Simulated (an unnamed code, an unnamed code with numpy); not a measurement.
# Strain and the band edges of Ta2O5, part 2 of 2

What does a small strain do to the gap and valleys of Ta2O5? The cell was relaxed beforehand at this level; its volume lies 10.3 % under that of the starting entry.

unnamed code; DFT PBEsol, scalar-relativistic, plane waves, PAW; PAW set soft_1.

So far. Step 5 (Strained cell: uniform, -0.5 %): The pressure is 3.44 GPa.

## Step 9: Strained cell: along y, -0.5 % (continued)

From the run's Fermi level; bands 1 to 28 are filled. Levels at the listed points:

```tsv
k1	k2	k3	band 26 (eV)	band 27 (eV)	band 28 (eV)	band 29 (eV)	band 30 (eV)	band 31 (eV)
0	0	0.5	-2.003	-1.894	-1.822	1.093	1.607	1.686
-0.2361	0	-0.382	-2.028	-1.991	-1.898	1.247	2.292	2.322
0.5	0.5	0	-1.753	-1.201	-1.093	2.188	3.993	4.589
```

The relaxation ends 0.3 meV an atom lower, with a largest force component of 9.2e-4 eV/Å.

## Step 10: Strained cell: along z, +0.5 %

A stretch along z gives the potentials and stresses for that axis.

The cell differs from the one that the last finished run ended in (b 3.846 → 3.865 Å, c 6.773 → 6.805 Å).

Contents of input.yaml:

```yaml
crystal:
  lattice:
    - [3.8286997923, 0.0049886043, -0.2762839798]
    - [-0.0034156674, 3.8651541696, 0.0224698107]
    - [-1.4495085529, -0.0634506109, 6.6487988454]
  atoms:
    - { symbol: Ta, position: [0.8518923596, 0.0169165597, 1.0538249711] }
    - { symbol: Ta, position: [0.5595247726, 0.9831053275, 0.469042059] }
    - { symbol: O, position: [0.8552035849, 0.505075345, 1.0605228311] }
    - { symbol: O, position: [0.5562337301, 0.4949188831, 0.462332499] }
    - { symbol: O, position: [0.3908251666, 0.0008966322, 0.1316913852] }
    - { symbol: O, position: [1.0205986948, 0.9990939448, 0.3911580663] }
    - { symbol: O, position: [0.7057216915, -6.6923e-06, 0.7614281883] }
kpoints:
  mp_grid: { grid: [6, 6, 6] }
hamiltonian:
  xc: pbesol
  pseudopotentials: { kind: paw, paw: { folder: soft_1 }, xc_functional: pbe }
scf:
  occupations: { method: gaussian, width: 0.01 }
  n_extra_bands: 8
output:
  forces: true
  stress: true
  eigenvalues: true
  eigenstates:
    kpoints:
      - [0.0, 0.0, 0.5]
      - [-0.23609566, 2.4e-06, -0.381987456]
      - [0.5, 0.5, 0.0]
  write_potential: true
  volumetric_format: npy
basis:
  ecutwfc: 600.0
relax:
  adjacent_minimum: "off"
  f_tol: 0.002
  max_steps: 30
```

Command:

```console
$ dft run input.yaml --threads 4 --pin off --max-ram 16384MiB --backend cpu --events-out ev --progress --plain --runs-dir out
```

It took 2.1 min on 4 threads of Arm Neoverse V1, shared host; peak memory 0.8 GiB.

From the run's Fermi level; bands 1 to 28 are filled. Levels at the listed points:

```tsv
k1	k2	k3	band 26 (eV)	band 27 (eV)	band 28 (eV)	band 29 (eV)	band 30 (eV)	band 31 (eV)
0	0	0.5	-2.006	-1.912	-1.875	1.104	1.61	1.686
-0.2361	0	-0.382	-2.076	-1.983	-1.899	1.238	2.25	2.316
0.5	0.5	0	-1.737	-1.219	-1.104	2.114	3.907	4.505
```

## Step 11: Strained cell: along z, -0.5 %

The cell differs from the one that the last finished run ended in (c 6.805 → 6.741 Å).

input.yaml, as its differences from that of step 10:

```diff
@@ -2,5 +2,5 @@
   lattice:
-    - [3.8286997923, 0.0049886043, -0.2762839798]
-    - [-0.0034156674, 3.8651541696, 0.0224698107]
-    - [-1.4495085529, -0.0634506109, 6.6487988454]
+    - [3.8286997923, 0.0049886043, -0.2735348855]
+    - [-0.0034156674, 3.8651541696, 0.0222462305]
+    - [-1.4495085529, -0.0634506109, 6.582641643]
   atoms:
```

It took 1.7 min on 4 threads; peak memory 0.79 GiB.

From the run's Fermi level; bands 1 to 28 are filled. Levels at the listed points:

```tsv
k1	k2	k3	band 26 (eV)	band 27 (eV)	band 28 (eV)	band 29 (eV)	band 30 (eV)	band 31 (eV)
0	0	0.5	-2.037	-1.929	-1.868	1.12	1.692	1.714
-0.2361	0	-0.382	-2.078	-1.981	-1.908	1.302	2.282	2.354
0.5	0.5	0	-1.732	-1.238	-1.121	2.204	3.998	4.542
```

## Step 12: Deformation potentials

Levels of different cells share no zero. Differences between bands need none; single edges are taken against the potential at the nuclei and a deep semicore band.

This step: DFT PBEsol, scalar-relativistic, plane waves, PAW; PAW set soft_1 (unnamed code with numpy post-processing).

Numbers from this step:

- modulus for uniform scaling (Voigt): 218.5 GPa
- conduction volume potential: 4.679 eV, from the deepest semicore band
- valence volume potential: 3.838 eV, from the deepest semicore band
- longitudinal constants: 365.6, 438.3, 358.8 GPa, along x, y and z of the run's Cartesian frame, ions relaxed
- effective acoustic potentials: 5.71, 5.43 eV, electrons and holes, as the scattering model takes them: the volume part, with a shear part where a uniaxial potential or b and d were obtained; below cubic symmetry the r.m.s. over the strain directions that were run, each counted once
- volume deformation potential of the gap: 0.841 eV, dE_gap/dlnV

Central differences at +-0.005; hydro per unit volume strain; mean over a degenerate set; potential at the nuclei: smooth potential under a Gaussian of 0.2 Å, mean over atoms; neither reference gives absolute potentials. Deformation, by row:

```tsv
strain	band	point	kx (Å⁻¹)	ky (Å⁻¹)	kz (Å⁻¹)	dE/d(strain), from the electrostatic potential at the nuclei (eV)	the same from the deepest semicore band (eV)	lowest branch less the mean (eV)	highest branch less the mean (eV)
hydro	conduction	Y_2	-0.035	0.003	-0.482	2.147	4.679	-	-
hydro	conduction	(0.24,0,-0.62)	-0.351	-0.003	0.51	2.098	4.63	-	-
hydro	valence	L_2	-0.834	0.813	-0.175	1.307	3.838	-	-
xx	conduction	Y_2	-0.035	0.003	-0.482	-3.676	0.268	-	-
xx	conduction	(0.24,0,-0.62)	-0.351	-0.003	0.51	-1.282	2.662	-	-
xx	valence	L_2	-0.834	0.813	-0.175	2.329	6.273	-	-
yy	conduction	Y_2	-0.035	0.003	-0.482	9.046	9.219	-	-
yy	conduction	(0.24,0,-0.62)	-0.351	-0.003	0.51	10.9	11.07	-	-
yy	valence	L_2	-0.834	0.813	-0.175	-0.712	-0.539	-	-
zz	conduction	Y_2	-0.035	0.003	-0.482	-0.452	3.569	-	-
zz	conduction	(0.24,0,-0.62)	-0.351	-0.003	0.51	-5.238	-1.218	-	-
zz	valence	L_2	-0.834	0.813	-0.175	2.963	6.983	-	-
```

One per cent more volume, by uniform scaling, moves the gap of 2.22 eV by +8 meV.

## Step 13: Results

```json
{
 "modulus for uniform scaling (Voigt)": "218.5 GPa",
 "conduction volume potential": "4.679 eV, from the deepest semicore band",
 "valence volume potential": "3.838 eV, from the deepest semicore band",
 "longitudinal constants": "365.6, 438.3, 358.8 GPa, along x, y and z of the run's Cartesian frame, ions relaxed",
 "effective acoustic potentials": "5.71, 5.43 eV, electrons and holes, as the scattering model takes them: the volume part, with a shear part where a uniaxial potential or b and d were obtained; below cubic symmetry the r.m.s. over the strain directions that were run, each counted once",
 "volume deformation potential of the gap": "0.841 eV, dE_gap/dlnV"
}
```

The gap changes by 0.84 eV per unit of uniform volume strain; no pressure coefficient is given, since the simple scheme used here fails for monoclinic and triclinic cells, for very soft cells and where levels near the edge can cross. Uniform shrinking of the cell narrows the gap. Differences between bands need no reference. Shifts of a single edge depend on the reference, and neither one used here is absolute. Spin–orbit coupling is left out, which can shift and split bands of the heavier elements. The PAW files were made for PBE, whichever functional acts on the valence electrons.

[Launcher and loader lines and one remark on files are left out of these logs.]

[Logs are printed without paths, hosts, clocks, repeated set-up lines and the standing remarks that a program may print on its own settings, such as how far it seeks lower states.]

[Hosts, paths, dates, database ids (printed as entryN), source tags and the programs' standing remarks are cut or masked in the printed files.]
